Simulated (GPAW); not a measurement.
## CsNbN2 (Fd-3m): G0W0 on several meshes in GPAW

How does the mesh move the gap of CsNbN2 (Fd-3m)?

Main program and level: GPAW 26.7.0; LDA and many-body steps on it, plane waves.

Report form: the programs' logs are mostly left out.

**1. The structure**

It takes space group Fd-3m (No. 227, cubic). The conventional cell has a = 8.962 Å, b = 8.962 Å, c = 8.962 Å, α = 90.00°, β = 90.00°, γ = 90.00°. Cs has 12 N at 3.72 Å and 4 Cs at 3.88 Å and 4 Nb at 3.88 Å nearest. Nearest to Nb lie 4 N at 1.94 Å. Nearest to N lie 2 Nb at 1.94 Å and 6 Cs at 3.72 Å. Farther neighbours and most contacts between anions are not listed.

Coordinates:

```
Cs Nb N
1.0
     0.00000    4.48116    4.48116
     4.48116    0.00000    4.48116
     4.48116    4.48116    0.00000
Cs Nb N
2 2 4
Direct
  0.25000 0.25000 0.25000
  0.00000 0.00000 0.00000
  0.75000 0.75000 0.75000
  0.50000 0.50000 0.50000
  0.62500 0.62500 0.62500
  0.12500 0.62500 0.62500
  0.62500 0.12500 0.62500
  0.62500 0.62500 0.12500
```

The cell and positions are those that the Materials Project relaxed with its own functionals (PBE, PBE+U or r2SCAN), kept fixed. Spin-orbit coupling is left out unless a step names it.

**2. Empty states on the mesh, 2×2×2 mesh, 418 bands**

This step: GPAW 26.7.0; DFT, LDA, plane waves, PAW.

The sums over transitions need many empty states on a uniform mesh; this step solves for them.

run.py

```python
import json
import numpy as np
from gpaw.mpi import world
from gpaw import GPAW

calc = GPAW('gs.gpw').fixed_density(kpts={'size': (2, 2, 2), 'gamma': True},
    nbands=487,
    convergence={'bands': 418},
    txt='nscf.txt')
calc.write('full.gpw', mode='all')
res = {}
kpts = calc.get_ibz_k_points()
res['kpts'] = kpts
res['eigenvalues'] = [calc.get_eigenvalues(kpt=k) for k in range(len(kpts))]
res['n_electrons'] = calc.get_number_of_electrons()

if world.rank == 0:
    with open('result.json', 'w') as f:
        json.dump(res, f, default=lambda x: x.tolist())
```

Command:

```sh
mpirun -n 4 gpaw python run.py
```

Run time: 2.6 min. Hardware: 4 MPI ranks of Arm Neoverse V1, shared host; peak memory 1.1 GiB.

Numbers from this step:

```yaml
gap: 1.557 eV
k_of_the_valence_top: 0.5, 0.5, 0.5
k_of_the_conduction_bottom: 0, 0, 0
least_direct_gap: 1.569 eV
k_points_computed: 3
lowest_point_of_the_top_converged_band_above_the_valence_top: 87.7258 eV
```

On this mesh the gap is 1.557 eV.

**3. 2×2×2**

G0W0 replaces the xc potential by the self-energy, built once from these orbitals. Only a window of levels is corrected, while the sums run over the empty bands that the input names.

This step: G0W0 on LDA, plane waves, PAW.

run.py

```python
import json
import numpy as np
from gpaw.mpi import world
from gpaw.response.g0w0 import G0W0

gw = G0W0('full.gpw',
    filename='gw',
    kpts=[0, 2],
    bands=(30, 34),
    ecut=30,
    nbands=67,
    integrate_gamma='WS',
    ppa=True)
gw.calculate()
res = {mode: {k: v for k, v in r.items() if k != 'sigma_eskwn'}
       for mode, r in gw.all_results.items()}

if world.rank == 0:
    with open('result.json', 'w') as f:
        json.dump(res, f, default=lambda x: x.tolist())
```

Command:

```sh
mpirun -n 4 gpaw python run.py
```

It took 12 s on 4 MPI ranks; peak memory 1.6 GiB.

This step gave:

```yaml
g0w0_gap_on_the_points_computed: 2.955 eV
least_direct_g0w0_gap_on_the_computed_points: 2.975 eV
z_at_the_valence_top: 0.7601
z_at_the_conduction_bottom: 0.7908
starting_gap_on_the_mesh: 1.557 eV
k_of_the_valence_top: 0.5, 0.5, 0.5
k_of_the_conduction_bottom: 0, 0, 0
```

The gap on the mesh goes from 1.56 eV to 2.95 eV, a correction of +1.40 eV.

**4. Empty states on the mesh, 4×4×4 mesh, 77 bands**

This step: DFT, LDA, plane waves, PAW.

run.py

```python
import json
import numpy as np
from gpaw.mpi import world
from gpaw import GPAW

calc = GPAW('gs.gpw').fixed_density(kpts={'size': (4, 4, 4), 'gamma': True},
    nbands=89,
    convergence={'bands': 77},
    txt='nscf.txt')
calc.write('full.gpw', mode='all')
res = {}
kpts = calc.get_ibz_k_points()
res['kpts'] = kpts
res['eigenvalues'] = [calc.get_eigenvalues(kpt=k) for k in range(len(kpts))]
res['n_electrons'] = calc.get_number_of_electrons()

if world.rank == 0:
    with open('result.json', 'w') as f:
        json.dump(res, f, default=lambda x: x.tolist())
```

Command:

```sh
mpirun -n 4 gpaw python run.py
```

The job ended after 33 s (4 MPI ranks; peak memory 1.2 GiB).

This step gave:

| Item | Value |
| --- | --- |
| gap | 1.557 eV |
| k of the valence top | 0.5, 0.5, 0.5 |
| k of the conduction bottom | 0, 0, 0 |
| least direct gap | 1.569 eV |
| k points computed | 8 |
| lowest point of the top converged band, above the valence top | 16.82 eV |

On this mesh the gap is 1.557 eV.

**5. 4×4×4**

This step: G0W0 on LDA, plane waves, PAW.

run.py

```python
import json
import numpy as np
from gpaw.mpi import world
from gpaw.response.g0w0 import G0W0

gw = G0W0('full.gpw',
    filename='gw',
    kpts=[0, 7],
    bands=(30, 34),
    ecut=30,
    nbands=67,
    integrate_gamma='WS',
    ppa=True)
gw.calculate()
res = {mode: {k: v for k, v in r.items() if k != 'sigma_eskwn'}
       for mode, r in gw.all_results.items()}

if world.rank == 0:
    with open('result.json', 'w') as f:
        json.dump(res, f, default=lambda x: x.tolist())
```

Command:

```sh
mpirun -n 4 gpaw python run.py
```

Run time: 68 s. Hardware: 4 MPI ranks; peak memory 3.1 GiB.

This step gave:

```yaml
g0w0_gap_on_the_points_computed: 2.852 eV
least_direct_g0w0_gap_on_the_computed_points: 2.867 eV
z_at_the_valence_top: 0.7620
z_at_the_conduction_bottom: 0.7936
starting_gap_on_the_mesh: 1.557 eV
k_of_the_valence_top: 0.5, 0.5, 0.5
k_of_the_conduction_bottom: 0, 0, 0
```

Against G0W0 in GPAW (2×2×2 mesh, 67 bands, screening to 30 eV, Godby-Needs plasmon pole), the gap moves by −0.103 eV.

**6. The runs together**

Times are wall times on 4 MPI ranks of Arm Neoverse V1, shared host, good to a factor of about two.

```csv
run,mesh,bands,screening cutoff (eV),DFT gap (eV),gap on the mesh (eV),direct (eV),time
2×2×2,2×2×2,67,30,1.557,2.955,2.975,12 s
4×4×4,4×4×4,67,30,1.557,2.852,2.867,68 s
```

**7. Outcome**

| Item | Value |
| --- | --- |
| 2×2×2 | 2.955 eV |
| 4×4×4 | 2.852 eV |
| known limits | not at the basis limit; no spin-orbit coupling; coarse k mesh |

What this shows: 4×4×4: −0.103 eV against 2×2×2. Bands and cutoff are finite, so the gap is not at the basis limit. The miss can reach some tenths of an eV and take either sign; the mesh is an error of its own. These stock PAW sets were not made for GW. In the G0W0 runs levels were corrected at 2 k points alone, so a gap called «on the mesh» is the least over those, and an edge elsewhere would be missed. The 2×2×2 mesh is coarse for this cell, which bears on the long-range parts of exchange and screening. Mesh or cutoff lie under what a gap needs, so these runs test behaviour and cost; their gaps are not to be quoted. The many-body steps are scalar-relativistic: spin-orbit coupling is not in them.

[Paths, hosts, dates, memory and timing lines, banners, echoed tables and standing remarks are left out of the program output.]

[Logs are printed without paths, hosts, clocks, repeated set-up lines and the standing remarks that a program may print on its own settings, such as how far it seeks lower states.]

[Runs of the session that timed out or met a known fault of the program may be left out.]

[Hosts, paths, dates, database ids (printed as entryN), source tags and the programs' standing remarks are cut or masked in the printed files.]
